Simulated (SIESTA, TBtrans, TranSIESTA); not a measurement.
# Transport through 1,10-decanedithiolate between adatoms on two Au(111) faces, 3 x 3 cell (relaxed at zero bias, lead layers held), part 2 of 4

The experiment to be met: conductance 5.8e-6 G₀ ± 5.2e-7 at 300 K (scanning-tunnelling-microscope break junction, peak of the conductance histogram; Charge Transport in Single Au|Alkanedithiol|Au Junctions: Coordination Geometries and Conformational Degrees of Freedom (2008), arxiv:0802.2407). Aim: how much does the transmission of 1,10-decanedithiolate between adatoms on two Au(111) faces, 3 x 3 cell (relaxed at zero bias, lead layers held) hang on the level of theory, and what does each level cost? The current runs along the third cell vector; the first and last atoms are layers of the leads.

SIESTA 5.4.2, TBtrans 5.4.2 and TranSIESTA 5.4.2; PBE, numerical atomic orbitals (DZP, SZP on the leads), PseudoDojo norm-conserving files converted to PSML; other levels are named step by step (the session's first sound run).

So far. Step 2 (Relaxation with the leads held): The path lists 10 of the run's 15 geometries, picked evenly, with step numbers rebuilt afterwards that can be off by one. From the first geometry to the last the energy changes by -0.619 eV. Step 3 (The electrode): SIESTA lists orbital radii in bohr. The longest on the lead's atoms, 6.13 bohr, is 3.24 Å, so two such orbitals overlap up to 6.49 Å; the nearest atoms of layers two apart are 9.78 Å apart.

## 4. Self-consistent junction, 0 V, 106 atoms, case PBE, DZP, SZP on leads, periodic

This step: PBE, numerical atomic orbitals (DZP, SZP on the leads), PseudoDojo norm-conserving files converted to PSML; periodic run of the junction (SIESTA 5.4.2).

System of this step: 1,10-decanedithiolate between adatoms on two Au(111) faces, 3 x 3 cell as built, then relaxed. The cell holds 106 atoms: 74 Au, 2 S, 10 C and 20 H. Its edges and angles: a = 8.846 Å, b = 8.846 Å, c = 36.683 Å, α = 90.0°, β = 90.0°, γ = 60.0°. Regions: left electrode layer, 27 atoms (27 Au); scattering region, 52 atoms (20 Au, 2 S, 10 C and 20 H); right electrode layer, 27 atoms (27 Au). The structure's axis is c.

The junction runs as a periodic cell, and its Hamiltonian is saved for the transmission.

File DEV.fdf:

```
SystemLabel DEV
NumberOfAtoms 106
NumberOfSpecies 4
%block ChemicalSpeciesLabel
  1 79 Au
  2 16 S
  3 6 C
  4 1 H
%endblock ChemicalSpeciesLabel
LatticeConstant 1.0 Ang
%block LatticeVectors
  8.845906 0.000000 0.000000
  4.422953 7.660779 0.000000
  0.000000 0.000000 36.683069
%endblock LatticeVectors
AtomicCoordinatesFormat Ang
%block AtomicCoordinatesAndAtomicSpecies
  0.000000 0.000000 1.203775 1
  1.474318 2.553593 1.203775 1
  2.948635 5.107186 1.203775 1
  2.948635 0.000000 1.203775 1
  4.422953 2.553593 1.203775 1
  5.897271 5.107186 1.203775 1
  5.897271 0.000000 1.203775 1
  7.371588 2.553593 1.203775 1
  8.845906 5.107186 1.203775 1
  1.474318 0.851198 3.611326 1
  2.948635 3.404791 3.611326 1
  4.422953 5.958384 3.611326 1
  4.422953 0.851198 3.611326 1
  5.897271 3.404791 3.611326 1
  7.371588 5.958384 3.611326 1
  7.371588 0.851198 3.611326 1
  8.845906 3.404791 3.611326 1
  10.320223 5.958384 3.611326 1
  2.948635 1.702395 6.018877 1
  4.422953 4.255988 6.018877 1
  5.897271 6.809581 6.018877 1
  5.897271 1.702395 6.018877 1
  7.371588 4.255988 6.018877 1
  8.845906 6.809581 6.018877 1
  8.845906 1.702395 6.018877 1
  10.320223 4.255988 6.018877 1
  11.794541 6.809581 6.018877 1
  4.378836 2.677445 8.202647 1
  4.160232 5.073841 8.603104 2
  4.836912 5.168658 10.333963 3
[... 70 atom lines left out ...]
  5.897271 1.702395 35.479294 1
  7.371588 4.255988 35.479294 1
  8.845906 6.809581 35.479294 1
  8.845906 1.702395 35.479294 1
  10.320223 4.255988 35.479294 1
  11.794541 6.809581 35.479294 1
%endblock AtomicCoordinatesAndAtomicSpecies
XC.Functional GGA
XC.Authors PBE
PAO.BasisSize DZP
PAO.EnergyShift 0.01 Ry
PAO.SplitNorm 0.15
Mesh.Cutoff 250 Ry
ElectronicTemperature 300 K
Spin non-polarized
MaxSCFIterations 200
SCF.MustConverge true
SCF.DM.Tolerance 0.0001
SCF.H.Tolerance 0.001 eV
SCF.Mixer.Method Pulay
SCF.Mixer.Weight 0.05
SCF.Mixer.History 10
WriteMullikenPop 1
%block PAO.BasisSizes
  Au SZP
%endblock PAO.BasisSizes
%block kgrid.MonkhorstPack
  3 0 0 0.0
  0 3 0 0.0
  0 0 1 0.0
%endblock kgrid.MonkhorstPack
%block TS.Elecs
  Left
  Right
%endblock TS.Elecs
%block TS.Elec.Left
  HS ELEC.TSHS
  chemical-potential Left
  semi-inf-direction -A3
  electrode-position 1
  bulk false
  Eta 0.0001 eV
  Out-of-core true
  tbt.Out-of-core false
%endblock TS.Elec.Left
%block TS.Elec.Right
  HS ELEC.TSHS
  chemical-potential Right
  semi-inf-direction +A3
  electrode-position end -1
  bulk false
  Eta 0.0001 eV
  Out-of-core true
  tbt.Out-of-core false
%endblock TS.Elec.Right
%block TS.ChemPots
  Left
  Right
%endblock TS.ChemPots
%block TS.ChemPot.Left
  mu V/2
  contour.eq
    begin
      C-Left
      T-Left
    end
%endblock TS.ChemPot.Left
%block TS.Contour.C-Left
  part circle
  from -130.0 eV + V/2 to -10 kT + V/2
  points 40
  method g-legendre
%endblock TS.Contour.C-Left
%block TS.Contour.T-Left
  part tail
  from prev to inf
  points 10
  method g-fermi
%endblock TS.Contour.T-Left
%block TS.ChemPot.Right
  mu -V/2
  contour.eq
    begin
      C-Right
      T-Right
    end
%endblock TS.ChemPot.Right
%block TS.Contour.C-Right
  part circle
  from -130.0 eV - V/2 to -10 kT - V/2
  points 40
  method g-legendre
%endblock TS.Contour.C-Right
%block TS.Contour.T-Right
  part tail
  from prev to inf
  points 10
  method g-fermi
%endblock TS.Contour.T-Right
TS.Elecs.Neglect.Principal true
TS.Contours.Eq.Pole 2.5 eV
%block TS.Contours.nEq
  neq
%endblock TS.Contours.nEq
%block TS.Contour.nEq.neq
  part line
  from -|V|/2 - 5 kT to |V|/2 + 5 kT
  delta 0.02 eV
  method mid-rule
%endblock TS.Contour.nEq.neq
SaveElectrostaticPotential true
DM.UseSaveDM true
SolutionMethod diagon
TS.HS.Save true
```

Started as:

```bash
$ OMP_NUM_THREADS=1 mpirun -n 4 siesta DEV.fdf > periodic.scf0.out
```

Output:

```text
[set-up: chosen lines alone; mixer, timer, moment and ruler lines and repeats of a warning are left out throughout]
                           *  WELCOME TO SIESTA  *
reinit: Reading from file DEV.fdf
reinit: System Label: DEV
Semicore shell(s) with  8 electrons included in the valence for Au
# WARNING: This information might be incomplete!
siesta: System type = bulk
initatomlists: Number of atoms, orbitals, and projectors:    106  1218  2066
redata: Spin configuration                          = none
redata: Mesh Cutoff                                 =   250.0000 Ry
redata: Max. number of SCF Iter                     =      200
Total number of electrons:  1478.000000
siesta: k-grid: Number of k-points = 5
Attempting to read DM from file... Failed...
InitMesh: MESH = 80 x 80 x 360 = 2304000
InitMesh: Mesh cutoff (required, used) =   250.000   266.180 Ry
[...]
iscf     Eharris(eV)        E_KS(eV)     FreeEng(eV)     dDmax    Ef(eV) dHmax(eV)
   scf:    1  -299101.770916  -300207.948972  -300208.101833  1.775344  0.111135 76.415098
   scf:    2  -295269.043484  -299289.980543  -299290.152627  0.878269 -1.078874113.308087
   scf:    3  -299975.228303  -300670.281563  -300670.312459  0.883639 -0.835409 38.140910
   scf:    4  -300815.304241  -300753.933451  -300753.962916  0.059304 -1.291250 20.989889
   scf:    5  -300831.498999  -300811.396525  -300811.439824  0.190729 -2.175873  6.236848
   scf:    6  -300829.270831  -300821.199559  -300821.233584  0.106978 -2.443128  7.594499
   scf:    7  -300830.624082  -300826.144760  -300826.176789  0.014358 -2.504971  6.102461
   scf:    8  -300833.090422  -300835.887744  -300835.917333  0.096427 -2.618568  5.535638
   scf:    9  -300837.543606  -300838.821419  -300838.852438  0.081594 -2.824426  2.359784
   scf:   10  -300839.026288  -300839.068306  -300839.099947  0.024929 -2.765525  2.139841
   scf:   11  -300839.562452  -300839.418325  -300839.448621  0.020571 -2.681711  0.614659
   scf:   12  -300839.411591  -300839.464524  -300839.495604  0.004761 -2.641375  0.427181
   scf:   13  -300839.035462  -300839.361644  -300839.393887  0.012011 -2.665934  1.281404
   scf:   14  -300839.492968  -300839.487360  -300839.519171  0.011651 -2.633597  0.092622
   scf:   15  -300839.487434  -300839.488723  -300839.520355  0.001263 -2.631109  0.099428
   scf:   16  -300839.490373  -300839.489825  -300839.521469  0.000950 -2.625427  0.048074
   scf:   17  -300839.490357  -300839.490169  -300839.521901  0.001085 -2.621212  0.023448
   scf:   18  -300839.489763  -300839.490021  -300839.521743  0.000312 -2.620743  0.050271
   scf:   19  -300839.490325  -300839.490295  -300839.522019  0.000542 -2.619182  0.004548
   scf:   20  -300839.490305  -300839.490300  -300839.522024  0.000071 -2.618973  0.003291
   scf:   21  -300839.490328  -300839.490314  -300839.522031  0.000039 -2.618809  0.003231
   scf:   22  -300839.490333  -300839.490324  -300839.522034  0.000030 -2.618828  0.002245
   scf:   23  -300839.490329  -300839.490326  -300839.522034  0.000015 -2.618841  0.001889
   scf:   24  -300839.490332  -300839.490329  -300839.522036  0.000039 -2.618931  0.000791
SCF Convergence by DM+H criterion
max |DM_out - DM_in|         :     0.0000394614
max |H_out - H_in|      (eV) :     0.0007909166
SCF cycle converged after 24 iterations
[...]
siesta: E_KS(eV) =          -300839.4903
[...]
Max    1.225779    constrained
[...]
[... cut ...]
[...]
siesta: Final energy (eV):
siesta:  Band Struct. =  -48715.620277
siesta:       Kinetic =   86862.857706
siesta:       Hartree = 1548376.734233
siesta:         Edftu =       0.000000
siesta:       Eso     =       0.000000
siesta:    Ext. field =       0.000000
siesta:         Exch. =  -50183.674477
siesta:         Corr. =   -3123.415562
siesta:     Bulk bias =       0.000000
siesta:   Exch.-corr. =  -53307.090039
siesta:  Ion-electron =-3193738.270988
siesta:       Ion-ion = 1310966.278759
siesta:       Ekinion =       0.000000
siesta: D3 dispersion =       0.000000
siesta:         Total = -300839.490329
siesta:         Fermi =      -2.618931
[...]
WARNING: BASIS_ENTHALPY and BASIS_HARRIS_ENTHALPY files are deprecated. They will be removed in future releases.
[...]
dhscf: Vacuum level (max, mean) =    1.485119    0.927636 eV
[...]
Job completed
Job completed
```

Run time: 4.2 min. Hardware: 4 MPI ranks of Arm Neoverse V2, shared host; peak memory 1.5 GiB.

Numbers from this step:

| Property | Result |
| --- | --- |
| free energy | -300839.5220 eV |
| Fermi energy | -2.619 eV |
| orbitals | 1218 |

This run is periodic; the leads' self-energies come in only at the next step. The largest force on an atom between the electrode layers is 1.3 eV/Å; atoms there that the relaxation held count too.

## 5. Transmission at zero bias, 106 atoms, case PBE, DZP, SZP on leads, periodic

This step: PBE, numerical atomic orbitals (DZP, SZP on the leads), PseudoDojo norm-conserving files converted to PSML; Hamiltonian of the periodic cell between leads' self-energies (TBtrans 5.4.2).

T(E) comes from the Green function of the saved Hamiltonian with both leads attached, energy by energy.

File TBT.fdf:

```
TS.Voltage 0 eV
TBT.HS DEV.TSHS
%block TBT.k
  4 0 0 0.0
  0 4 0 0.0
  0 0 1 0.0
%endblock TBT.k
%block TBT.Contour.line
  from -0.62 eV to 0.62 eV
  delta 0.04 eV
  method mid-rule
%endblock TBT.Contour.line
TBT.T.Bulk true
TBT.DOS.Gf true
TBT.T.Eig 3
TBT.Elecs.Eta 0.0001 eV
%include DEV.fdf
```

Started as:

```bash
$ OMP_NUM_THREADS=1 mpirun -n 4 tbtrans TBT.fdf > periodic.tbt0.out
```

Output:

```text
[set-up: chosen lines alone; mixer, timer, moment and ruler lines and repeats of a warning are left out throughout]
                           *  WELCOME TO TBtrans  *
reinit: Reading from file TBT.fdf
reinit: System Label: DEV
tbt: Number of transport k-points = 10
tbt: Electronic temperature (reference)             =  300.0000 K
tbt: No applied bias
tbt:           >> Electrodes <<
tbt: >> Left
tbt:   Chemical shift                               =    0.000000 eV
tbt:   Electronic temperature                       =  300.000000 K
tbt:   Electrode self-energy imaginary Eta          =  0.1000E-03 eV
tbt: >> Right
tbt:   Chemical shift                               =    0.000000 eV
tbt:   Electronic temperature                       =  300.000000 K
tbt:   Electrode self-energy imaginary Eta          =  0.1000E-03 eV
ts:              >> TBtrans contour <<
 Left principal cell is perfect!
 Right principal cell is perfect!
Region (52): [A]-device
  [ 28 -- 79 ]
  [ 1 -- 27 ]
  [ 28 -- 35 ]
  [ 80 -- 106 ]
  [ 62 -- 79 ]
Region (5): [TRI] device region
tbt: [memory] sum of electrode and sparse: 29.830 MB
tbt: Estimated file size of DEV.TBT.nc: 1.460 MB
[...]
Currents (ensure entire Fermi function window):
Left -> Right, V [V] / I [A]:  0.00000     V /  0.00000     A
Left -> Right, V [V] / P [W]:  0.00000     V /  0.00000     W
```

It took 5.2 min on 4 MPI ranks; peak memory 0.41 GiB.

Numbers from this step:

* transmission at the Fermi level: 4.61e-5
* open channels of the lead: 7.685
* conductance: 4.53e-5 G₀
* thermopower: 16.27 μV/K

One spin. Transmission against energy, zero at the Fermi level:

energy (eV), transmission and a bar:
```
   -0.600    0.00029 ##############################
   -0.560    0.00023 #######################
   -0.520    0.00018 ##################
   -0.480    0.00015 ##############
   -0.440    0.00012 ###########
   -0.400    0.00010 #########
   -0.360    0.00009 #######
   -0.320    0.00008 #####
   -0.280    0.00007 ####
   -0.240    0.00006 ####
   -0.200    0.00006 ###
   -0.160    0.00005 ###
   -0.120    0.00005 ###
   -0.080    0.00005 ###
   -0.040    0.00005 ##
    0.000    0.00005 ##
    0.040    0.00004 #
    0.080    0.00004 #
    0.120    0.00003 
    0.160    0.00003 
    0.200    0.00003 
    0.240    0.00003 
    0.280    0.00003 #
    0.320    0.00004 ##
    0.360    0.00005 ##
    0.400    0.00005 ###
    0.440    0.00005 ###
    0.480    0.00005 ###
    0.520    0.00005 ##
    0.560    0.00005 ##
    0.600    0.00004 ##
```

At the mean Fermi level; k in fractions of b1, b2. Transmission by k:

| k1 | k2 | weight | t |
| --- | --- | --- | --- |
| -0.25 | 5.12e-18 | 0.125 | 2.82e-5 |
| 0 | 0 | 0.0625 | 2.54e-4 |
| 0.5 | -1.02e-17 | 0.0625 | 3.35e-5 |
| -0.25 | 0.25 | 0.125 | 4.21e-5 |
| 0 | 0.25 | 0.125 | 2.81e-5 |
| 0.25 | 0.25 | 0.125 | 2.51e-5 |
| 0.5 | 0.25 | 0.125 | 3.45e-5 |
| -0.25 | 0.5 | 0.125 | 3.46e-5 |
| 0 | 0.5 | 0.0625 | 3.36e-5 |
| 0.5 | 0.5 | 0.0625 | 3.16e-5 |

One spin. Open channels of the lead against energy, zero at the Fermi level:

| energy (eV) | open channels of the lead |
| --- | --- |
| -0.600 | 5.81 |
| -0.560 | 6.56 |
| -0.520 | 6.56 |
| -0.480 | 6.56 |
| -0.440 | 7.67 |
| -0.400 | 7.68 |
| -0.360 | 7.68 |
| -0.320 | 7.68 |
| -0.280 | 7.68 |
| -0.240 | 7.68 |
| -0.200 | 7.68 |
| -0.160 | 7.69 |
| -0.120 | 7.69 |
| -0.080 | 7.69 |
| -0.040 | 7.69 |
| 0.000 | 7.69 |
| 0.040 | 7.68 |
| 0.080 | 7.31 |
| 0.120 | 7.31 |
| 0.160 | 7.31 |
| 0.200 | 7.31 |
| 0.240 | 7.31 |
| 0.280 | 7.31 |
| 0.320 | 7.31 |
| 0.360 | 7.31 |
| 0.400 | 7.31 |
| 0.440 | 7.31 |
| 0.480 | 7.31 |
| 0.520 | 7.31 |
| 0.560 | 7.31 |
| 0.600 | 7.31 |

The eigenchannel transmission, channel 1 by energy, zero at the Fermi level:

```
energy (eV)  eigenchannel transmission, channel 1
     -0.600                                2.9e-4
     -0.560                                2.3e-4
     -0.520                                1.8e-4
     -0.480                                1.5e-4
     -0.440                                1.2e-4
     -0.400                                1.0e-4
     -0.360                                8.8e-5
     -0.320                                7.6e-5
     -0.280                                6.7e-5
     -0.240                                6.0e-5
     -0.200                                5.6e-5
     -0.160                                5.4e-5
     -0.120                                5.4e-5
     -0.080                                5.2e-5
     -0.040                                5.0e-5
      0.000                                4.6e-5
      0.040                                4.1e-5
      0.080                                3.5e-5
      0.120                                3.2e-5
      0.160                                3.0e-5
      0.200                                2.9e-5
      0.240                                3.0e-5
      0.280                                3.4e-5
      0.320                                4.2e-5
      0.360                                5.0e-5
      0.400                                5.4e-5
      0.440                                5.5e-5
      0.480                                5.2e-5
      0.520                                4.9e-5
      0.560                                4.5e-5
      0.600                                4.2e-5
```

The conductance is 4.5e-5 G0. At the Fermi level one eigenchannel carries it, with T = 4.6e-5 (means over the transverse mesh). The thermopower is positive, since T(E) falls through the Fermi level. By hand: With G0 = 2e²/h = 77.48 µS, G = 4.5e-5 × 77.48 µS = 0.00351 µS, a resistance of 285 MΩ a cell. Mott's formula S = −(π²k²T/3e) d ln T/dE has the factor 7.33 µV/K × eV at 300 K; T(−0.05 eV) = 5.05e-5 and T(+0.05 eV) = 3.97e-5 give a slope of -2.40 per eV and S ≈ 17.6 µV/K, against 16.3 from the full integral.

[end of part 2 of 4]

[Logs are printed without paths, hosts, clocks, repeated set-up lines and the standing remarks that a program may print on its own settings, such as how far it seeks lower states.]

[Hosts, paths, dates, database ids (printed as entryN), source tags and the programs' standing remarks are cut or masked in the printed files.]

[The hand estimate by Mott's formula is printed only where it lies within 25 % of the full integral.]
